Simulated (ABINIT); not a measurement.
# Beyond one shot: NaHO (P2_1/m)

How far does self-consistency move the gap of NaHO (P2_1/m)?

Method: LDA and many-body steps on it, plane waves, in ABINIT 10.8.3.

## Step 1: Starting point

The structure is monoclinic, space group P2_1/m (No. 11). Conventional cell: a = 3.378 Å, b = 3.372 Å, c = 5.607 Å, α = 90.00°, β = 106.10°, γ = 90.00°. Nearest to Na lie 5 O at 2.27 to 2.42 Å. Nearest to H lie 1 O at 0.97 Å. Nearest to O lie 1 H at 0.97 Å and 5 Na at 2.27 to 2.42 Å. Farther neighbours and most contacts between anions are not listed.

The cell and positions are those that the Materials Project relaxed with its own functionals (PBE, PBE+U or r2SCAN), kept fixed.

## Step 2: Empty states on the mesh, 4×4×2 mesh, 98 bands

This step: ABINIT 10.8.3; DFT, LDA, plane waves, norm-conserving pseudopotentials.

The sums over transitions need many empty states on a uniform mesh; this step solves for them.

File run.abi:

```
acell 3*1.0 Angstrom
rprim 
  3.377892849400 0.000000000000 0.000000000000
  0.000000000000 3.372063600000 0.000000000000
  -1.555168605400 0.000000000000 5.386956247000
ntypat 3
znucl 11 1 8
natom 6
typat 1 1 2 2 3 3
xred 
  0.667027160000 0.250000000000 0.818371550000
  0.332972840000 0.750000000000 0.181628450000
  0.959471820000 0.250000000000 0.419055050000
  0.040528180000 0.750000000000 0.580944950000
  0.146226840000 0.750000000000 0.759474810000
  0.853773160000 0.250000000000 0.240525190000
pp_dirpath "pseudos"
pseudos "Na.upf, H.upf, O.upf"
ecut 38
ngkpt 4 4 2
nshiftk 1
shiftk 0 0 0
kptopt 1
chksymbreak 0
iscf -2
irdden 1
istwfk *1
nband 98
nbdbuf 8
tolwfr 1e-09
nstep 60
prtvol 0
indata_prefix "in"
outdata_prefix "out"
tmpdata_prefix "tmp"
```

Command:

```
$ OMP_NUM_THREADS=1 mpirun -n 8 abinit run.abi > log
```

Numbers of over 12 decimals in the logs are rounded to 6 here.

Output:

```text
.Version 10.8.3 of ABINIT. v10.8.2 released Aug 2026.

 Symmetries : space group P2_1/m (# 11); Bravais mP (primitive monocl.)
[... echo of the input left out ...]
== DATASET  1 ==================================================================
-   mpi_nproc: 8, omp_nthreads: 1 (-1 if OMP is not activated)

--- !DatasetInfo
iteration_state: {dtset: 1, }
dimensions: {natom: 6, nkpt: 18, mband: 98, nsppol: 1, nspinor: 1, nspden: 1, mpw: 4656, }
cutoff_energies: {ecut:  38.0, pawecutdg:  -1.0, }
[...]
2.11747    2.15508    2.15884    2.16396    2.19960    2.20744    2.21121    2.25753
   2.26017    2.29380    2.29538    2.30562    2.32612    2.33371    2.34552    2.37994
   2.38354    2.38815
 prteigrs : prtvol=0 or 1, do not print more k-points.

== END DATASET(S) ==============================================================
================================================================================

 -outvars: echo values of variables after computation  --------
            nband          98
             nkpt          18
          spgroup          11
 [... the other variables as echoed above ...]

 Calculation completed.
```

It took 66 s on 8 MPI ranks of Arm Neoverse N1, shared host; peak memory 0.64 GiB.

This step gave:

```yaml
gap: 2.933 eV
k_of_the_valence_top: 0, 0, 0
k_of_the_conduction_bottom: 0, 0, 0
least_direct_gap: 2.933 eV
k_points_computed: 18
lowest_point_of_the_top_converged_band_above_the_valence_top: 60.2553 eV
```

On this mesh the gap is 2.933 eV.

The density comes from a self-consistent run that is not shown.

## Step 3: Screening, 4×4×2 mesh, 90 bands, screening to 130.6 eV

The RPA dielectric matrix is built and inverted for each q.

This step: RPA screening on LDA, plane waves, norm-conserving pseudopotentials.

Edit run.abi of step 2 so:

```diff
@@ -24,10 +24,11 @@
 chksymbreak 0
-iscf -2
-irdden 1
 istwfk *1
-nband 98
-nbdbuf 8
-tolwfr 1e-09
-nstep 60
-prtvol 0
+occopt 1
+irdwfk 1
+optdriver 3
+nband 90
+ecuteps 4.8
+inclvkb 2
+awtr 1
+symchi 1
 indata_prefix "in"
```

Output:

```text
.Version 10.8.3 of ABINIT. v10.8.2 released Aug 2026.

 Symmetries : space group P2_1/m (# 11); Bravais mP (primitive monocl.)
[... echo of the input left out ...]
== DATASET  1 ==================================================================
-   mpi_nproc: 8, omp_nthreads: 1 (-1 if OMP is not activated)

--- !DatasetInfo
iteration_state: {dtset: 1, }
dimensions: {natom: 6, nkpt: 18, mband: 90, nsppol: 1, nspinor: 1, nspden: 1, mpw: 4656, }
cutoff_energies: {ecut:  38.0, pawecutdg:  -1.0, }
electrons: {nelect:   3.20000000E+01, charge:   0.00000000E+00, occopt:   1.00000000E+00, tsmear:   1.00000000E-02, }

 SCREENING: Calculation of the susceptibility and dielectric matrices

 Based on a program developped by R.W. Godby, V. Olevano, G. Onida, and L. Reining.
 Incorporated in ABINIT by V. Olevano, G.-M. Rignanese, and M. Torrent.
.Using double precision arithmetic ; gwpc =  8

[... cell and pseudopotentials left out ...]
--------------------------------------------------------------------------------

 ==== K-mesh for the wavefunctions ====
 Number of points in the irreducible wedge :    18
[... list of points left out ...]
 Together with  4 symmetry operations and time-reversal symmetry
 yields    32 points in the full Brillouin Zone.

 ==== Q-mesh for the screening function ====
 Number of points in the irreducible wedge :    18
[... list of points left out ...]
 Together with  4 symmetry operations and time-reversal symmetry
 yields    32 points in the full Brillouin Zone.

 setmesh: FFT mesh size selected  =    24x   24x   40
          total number of points  =        23040

 vcoul_init : cutoff-mode = AUXILIARY_FUNCTION
 q-points for optical limit:   1
     1)      0.000010    0.000020    0.000030

- screening: taking advantage of time-reversal symmetry
- Maximum band index for partially occupied states nbvw = 16
- Remaining bands to be divided among processors   nbcw = 74
- Number of bands treated by each node ~9

 Number of electrons calculated from density =   32.0000; Expected =   32.0000
 average of density, n =  0.077280
 r_s =    1.4564
 omega_plasma =   26.8157 [eV]

 calculating chi0 at frequencies [eV] :
  1    0.000000E+00    0.000000E+00
  2    0.000000E+00    2.681574E+01

--------------------------------------------------------------------------------
  q-point number  1        q = ( 0.000000, 0.000000, 0.000000) [r.l.u.]
--------------------------------------------------------------------------------
[... chi0 elements left out ...]
 For q-point:  0.000010 0.000020 0.000030
  dielectric constant =   2.3948
  dielectric constant without local fields =   2.6353

  Average fulfillment of the sum rule on Im[epsilon] for q-point    1 :     47.52  [%]
[... wings left out ...]
  q-point number  2        q = ( 0.250000, 0.000000, 0.000000) [r.l.u.]
--------------------------------------------------------------------------------
[... chi0 elements left out ...]
  Average fulfillment of the sum rule on Im[epsilon] for q-point    2 :     55.71  [%]

 [... 16 further q-points ...]
```

The job ended after 1.9 min (8 MPI ranks; peak memory 2.4 GiB; 15 min of CPU time).

Numbers from this step:

* ε∞ with local fields, on this mesh, along the program's q direction: 2.395
* the same without local fields: 2.635
* plasma frequency: 26.82 eV
* plane waves in the screening matrix: 201

Local fields lower ε∞ by 9 %. On a Γ-centred mesh this coarse the value itself is usually too large, while a short band sum pulls it down.

## Step 4: G0W0

The self-energy is evaluated for the states that the input lists, and the levels follow from it, in one-shot runs by the linearised quasiparticle equation.

This step: G0W0 on LDA, plane waves, norm-conserving pseudopotentials.

Edit run.abi of step 3 so:

```diff
@@ -27,8 +27,15 @@
 irdwfk 1
-optdriver 3
+optdriver 4
 nband 90
+gwcalctyp 0
+ecutsigx 38
+symsigma 1
+nkptgw 1
+kptgw 
+  0.0000000000 0.0000000000 0.0000000000
+bdgw 
+  15 18
 ecuteps 4.8
-inclvkb 2
-awtr 1
-symchi 1
+irdscr 1
+ppmodel 1
 indata_prefix "in"
```

Output:

```text
.Version 10.8.3 of ABINIT. v10.8.2 released Aug 2026.

 Symmetries : space group P2_1/m (# 11); Bravais mP (primitive monocl.)
[... echo of the input left out ...]
== DATASET  1 ==================================================================
-   mpi_nproc: 8, omp_nthreads: 1 (-1 if OMP is not activated)

--- !DatasetInfo
iteration_state: {dtset: 1, }
dimensions: {natom: 6, nkpt: 18, mband: 90, nsppol: 1, nspinor: 1, nspden: 1, mpw: 4656, }
cutoff_energies: {ecut:  38.0, pawecutdg:  -1.0, }
electrons: {nelect:   3.20000000E+01, charge:   0.00000000E+00, occopt:   1.00000000E+00, tsmear:   1.00000000E-02, }

 SIGMA: Calculation of the GW corrections

 Based on a program developped by R.W. Godby, V. Olevano, G. Onida, and L. Reining.
 Incorporated in ABINIT by V. Olevano, G.-M. Rignanese, and M. Torrent.
.Using double precision arithmetic ; gwpc =  8

[... cell and pseudopotentials left out ...]
--------------------------------------------------------------------------------

 ==== K-mesh for the wavefunctions ====
 Number of points in the irreducible wedge :    18
[... list of points left out ...]
 Together with  4 symmetry operations and time-reversal symmetry
 yields    32 points in the full Brillouin Zone.

 ==== Q-mesh for screening function ====
 Number of points in the irreducible wedge :    18
[... list of points left out ...]
 Together with  4 symmetry operations and time-reversal symmetry
 yields    32 points in the full Brillouin Zone.

 vcoul_init : cutoff-mode = AUXILIARY_FUNCTION
 q-points for optical limit:   1
     1)      0.000010    0.000020    0.000030
 setmesh: FFT mesh size selected  =    36x   36x   60
          total number of points  =        77760

 Number of electrons calculated from density =   32.0000; Expected =   32.0000
 average of density, n =  0.077280
 r_s =    1.4564
 omega_plasma =   26.8157 [eV]

 === KS Band Gaps ===
  >>>> For spin  1
   Minimum direct gap =   2.9329 [eV], located at k-point      :   0.0000  0.0000  0.0000
   Fundamental gap    =   2.9329 [eV], Top of valence bands at :   0.0000  0.0000  0.0000
                                       Bottom of conduction at :   0.0000  0.0000  0.0000
 SIGMA fundamental parameters:
 PLASMON POLE MODEL  1
 number of plane-waves for SigmaX                 4635
 number of plane-waves for SigmaC and W            201
 number of plane-waves for wavefunctions          4635
 number of bands                                    90
 number of independent spin polarizations            1
 number of spinorial components                      1
 number of k-points in IBZ                          18
 number of q-points in IBZ                          18
 number of symmetry operations                       4
 number of k-points in BZ                           32
 number of q-points in BZ                           32
 number of frequencies for dSigma/dE                 9
 frequency step for dSigma/dE [eV]                0.25
 number of omega for Sigma on real axis              0
 max omega for Sigma on real axis  [eV]           0.00
 zcut for avoiding poles [eV]                     0.10

 EPSILON^-1 parameters (SCR file):
 dimension of the eps^-1 matrix on file            201
 dimension of the eps^-1 matrix used               201
 number of plane-waves for wavefunctions          4635
 number of bands                                    90
 number of q-points in IBZ                          18
 number of frequencies                               2
 number of real frequencies                          1
 number of imag frequencies                          1

 matrix elements of self-energy operator (all in [eV])

 Perturbative Calculation

--- !SelfEnergy_ee
iteration_state: {dtset: 1, }
kpoint     : [   0.000,    0.000,    0.000, ]
spin       : 1
KS_gap     :    2.933
QP_gap     :    5.818
Delta_QP_KS:    2.885
data: !SigmaeeData |
     Band     E0 <VxcDFT>   SigX SigC(E0)      Z dSigC/dE  Sig(E)    E-E0       E
       15  -0.566 -18.933 -24.972   4.244   0.792  -0.262 -20.356  -1.422  -1.989
       16  -0.356 -19.230 -25.098   4.191   0.792  -0.263 -20.558  -1.328  -1.684
       17   2.577 -10.275  -5.723  -2.757   0.867  -0.153  -8.718   1.557   4.135
       18   8.167  -9.751  -4.415  -3.146   0.867  -0.154  -7.854   1.897  10.065

== END DATASET(S) ==============================================================
================================================================================

 -outvars: echo values of variables after computation  --------
           etotal      0.0000000000E+00
            nband          90
             nkpt          18
          spgroup          11
 [... the other variables as echoed above ...]

 Calculation completed.
```

Elapsed: 8.4 s, on 8 MPI ranks; peak memory 1.4 GiB.

This step gave:

| Property | Result |
| --- | --- |
| G0W0 gap on the points computed | 5.819 eV |
| starting gap on the mesh | 2.933 eV |
| k of the valence top | 0, 0, 0 |
| k of the conduction bottom | 0, 0, 0 |
| Z at the valence top | 0.792 |
| Z at the conduction bottom | 0.867 |
| least direct G0W0 gap on the computed points | 5.819 eV |

The gap on the mesh goes from 2.93 eV to 5.82 eV, a correction of +2.89 eV.

## Step 5: evGW0, cycle 1

This step: evGW0 on LDA, plane waves, norm-conserving pseudopotentials.

Edit run.abi of step 4 so:

```diff
@@ -29,10 +29,44 @@
 nband 90
-gwcalctyp 0
+gwcalctyp 10
 ecutsigx 38
 symsigma 1
-nkptgw 1
+nkptgw 18
 kptgw 
   0.0000000000 0.0000000000 0.0000000000
+  0.2500000000 0.0000000000 0.0000000000
+  0.5000000000 0.0000000000 0.0000000000
+  0.0000000000 0.2500000000 0.0000000000
+  0.2500000000 0.2500000000 0.0000000000
+  0.5000000000 0.2500000000 0.0000000000
+  0.0000000000 0.5000000000 0.0000000000
+  0.2500000000 0.5000000000 0.0000000000
+  0.5000000000 0.5000000000 0.0000000000
+  0.0000000000 0.0000000000 0.5000000000
+  0.2500000000 0.0000000000 0.5000000000
+  0.5000000000 0.0000000000 0.5000000000
+  0.0000000000 0.2500000000 0.5000000000
+  0.2500000000 0.2500000000 0.5000000000
+  0.5000000000 0.2500000000 0.5000000000
+  0.0000000000 0.5000000000 0.5000000000
+  0.2500000000 0.5000000000 0.5000000000
+  0.5000000000 0.5000000000 0.5000000000
 bdgw 
-  15 18
+  11 20
+  11 20
+  11 20
+  11 20
+  11 20
+  11 20
+  11 20
+  11 20
+  11 20
+  11 20
+  11 20
+  11 20
+  11 20
+  11 20
+  11 20
+  11 20
+  11 20
+  11 20
 ecuteps 4.8
```

Output:

```text
.Version 10.8.3 of ABINIT. v10.8.2 released Aug 2026.

 Symmetries : space group P2_1/m (# 11); Bravais mP (primitive monocl.)
[... echo of the input left out ...]
== DATASET  1 ==================================================================
-   mpi_nproc: 8, omp_nthreads: 1 (-1 if OMP is not activated)

--- !DatasetInfo
iteration_state: {dtset: 1, }
dimensions: {natom: 6, nkpt: 18, mband: 90, nsppol: 1, nspinor: 1, nspden: 1, mpw: 4656, }
cutoff_energies: {ecut:  38.0, pawecutdg:  -1.0, }
electrons: {nelect:   3.20000000E+01, charge:   0.00000000E+00, occopt:   1.00000000E+00, tsmear:   1.00000000E-02, }

 SIGMA: Calculation of the GW corrections

 Based on a program developped by R.W. Godby, V. Olevano, G. Onida, and L. Reining.
 Incorporated in ABINIT by V. Olevano, G.-M. Rignanese, and M. Torrent.
.Using double precision arithmetic ; gwpc =  8

[... cell and pseudopotentials left out ...]
--------------------------------------------------------------------------------

 ==== K-mesh for the wavefunctions ====
 Number of points in the irreducible wedge :    18
[... list of points left out ...]
 Together with  4 symmetry operations and time-reversal symmetry
 yields    32 points in the full Brillouin Zone.

 ==== Q-mesh for screening function ====
 Number of points in the irreducible wedge :    18
[... list of points left out ...]
 Together with  4 symmetry operations and time-reversal symmetry
 yields    32 points in the full Brillouin Zone.

 vcoul_init : cutoff-mode = AUXILIARY_FUNCTION
 q-points for optical limit:   1
     1)      0.000010    0.000020    0.000030
 setmesh: FFT mesh size selected  =    36x   36x   60
          total number of points  =        77760

 Number of electrons calculated from density =   32.0000; Expected =   32.0000
[...]
spin       : 1
KS_gap     :    7.872
QP_gap     :   11.309
Delta_QP_KS:    3.437
data: !SigmaeeData |
     Band     E_DFT   <VxcDFT>   E(N-1)  <Hhartree>   SigX  SigC[E(N-1)]    Z     dSigC/dE  Sig[E(N)]  DeltaE  E(N)_pert E(N)_diago
[...]
--- !SelfEnergy_ee
iteration_state: {dtset: 1, }
kpoint     : [   0.500,    0.500,    0.500, ]
spin       : 1
KS_gap     :    9.370
QP_gap     :   12.665
Delta_QP_KS:    3.295
data: !SigmaeeData |
     Band     E_DFT   <VxcDFT>   E(N-1)  <Hhartree>   SigX  SigC[E(N-1)]    Z     dSigC/dE  Sig[E(N)]  DeltaE  E(N)_pert E(N)_diago
[...]
19     8.359   -11.049     8.359    19.408    -5.311    -3.318     0.855    -0.169    -8.980     2.069    10.428    10.778
       20     8.359   -11.049     8.359    19.408    -5.311    -3.318     0.855    -0.169    -8.980     2.069    10.428    10.778

 New Fermi energy :        4.299690E-02 Ha ,    1.170005E+00 eV

 === QP Band Gaps ===
  >>>> For spin  1
   Minimum direct gap =   6.4050 [eV], located at k-point      :   0.0000  0.0000  0.0000
   Fundamental gap    =   6.4050 [eV], Top of valence bands at :   0.0000  0.0000  0.0000
                                       Bottom of conduction at :   0.0000  0.0000  0.0000

 writing QP data on file : out_QPS

 Convergence of QP corrections
 >>>>> For spin  1 <<<<<
.  kptgw no:  1; Maximum DeltaE = (   0.000   0.000) for band index:  9
.  kptgw no:  2; Maximum DeltaE = (   1.746  -0.000) for band index: 10
.  kptgw no:  3; Maximum DeltaE = (   2.305  -0.035) for band index: 10
[...]
.  kptgw no: 17; Maximum DeltaE = (  -1.966  -0.000) for band index:  1
.  kptgw no: 18; Maximum DeltaE = (   1.908   0.001) for band index:  9

== END DATASET(S) ==============================================================
================================================================================

 -outvars: echo values of variables after computation  --------
           etotal      0.0000000000E+00
            nband          90
             nkpt          18
          spgroup          11
 [... the other variables as echoed above ...]

 Calculation completed.
```

The job ended after 3.9 min (8 MPI ranks; peak memory 3.2 GiB).

Numbers from this step:

* quasiparticle gap on the mesh: 6.406 eV
* gap of the density functional on the mesh: 2.933 eV
* k of the valence top: 0, 0, 0
* k of the conduction bottom: 0, 0, 0
* Z at the valence top: 0.792
* Z at the conduction bottom: 0.867
* least direct quasiparticle gap on the computed points: 6.406 eV

Against G0W0 in ABINIT (4×4×2 mesh, 90 bands, screening to 130.6 eV, Godby-Needs plasmon pole), the gap moves by +0.587 eV. This first cycle still uses the starting levels; it takes the full correction, at all points of the mesh, and its linearised value is 5.819 eV.

## Step 6: evGW0, cycle 2

The corrected levels of the last cycle go back in.

Edit run.abi of step 5 so:

```diff
@@ -74,2 +74,3 @@
 ppmodel 1
+irdqps 1
 indata_prefix "in"
```

Output:

```text
.Version 10.8.3 of ABINIT. v10.8.2 released Aug 2026.

 Symmetries : space group P2_1/m (# 11); Bravais mP (primitive monocl.)
[... echo of the input left out ...]
== DATASET  1 ==================================================================
-   mpi_nproc: 8, omp_nthreads: 1 (-1 if OMP is not activated)

--- !DatasetInfo
iteration_state: {dtset: 1, }
dimensions: {natom: 6, nkpt: 18, mband: 90, nsppol: 1, nspinor: 1, nspden: 1, mpw: 4656, }
cutoff_energies: {ecut:  38.0, pawecutdg:  -1.0, }
[...]
.  kptgw no:  3; Maximum DeltaE = (  -0.187   0.001) for band index: 10
[...]
.  kptgw no: 17; Maximum DeltaE = (  -0.202   0.001) for band index: 10
.  kptgw no: 18; Maximum DeltaE = (  -0.143   0.000) for band index:  9

== END DATASET(S) ==============================================================
================================================================================

 -outvars: echo values of variables after computation  --------
           etotal      0.0000000000E+00
            nband          90
             nkpt          18
          spgroup          11
 [... the other variables as echoed above ...]

 Calculation completed.
```

It took 3.6 min on 8 MPI ranks; peak memory 3.2 GiB.

Numbers from this step:

```
quasiparticle gap on the mesh                         : 6.274 eV
gap of the density functional on the mesh             : 2.933 eV
k of the valence top                                  : 0, 0, 0
k of the conduction bottom                            : 0, 0, 0
least direct quasiparticle gap on the computed points : 6.274 eV
```

Against the cycle before, the gap moves by −0.132 eV.

[end of part 1 of 3]

[Paths, hosts, dates, memory and timing lines, banners, echoed tables and standing remarks are left out of the program output.]

[Logs are printed without paths, hosts, clocks, repeated set-up lines and the standing remarks that a program may print on its own settings, such as how far it seeks lower states.]

[Runs of the session that timed out or met a known fault of the program may be left out.]

[Hosts, paths, dates, database ids (printed as entryN), source tags and the programs' standing remarks are cut or masked in the printed files.]

[G0W0 gaps are taken among the corrected bands and points alone; a level outside them can change the order at an edge.]

[Where the unnamed code stands beside ABINIT at settings called matched, ABINIT's density can come from a denser mesh and the files from another edition; pairs whose starting gaps differed by over 0.03 eV were left out, so agreement reads better than it is.]
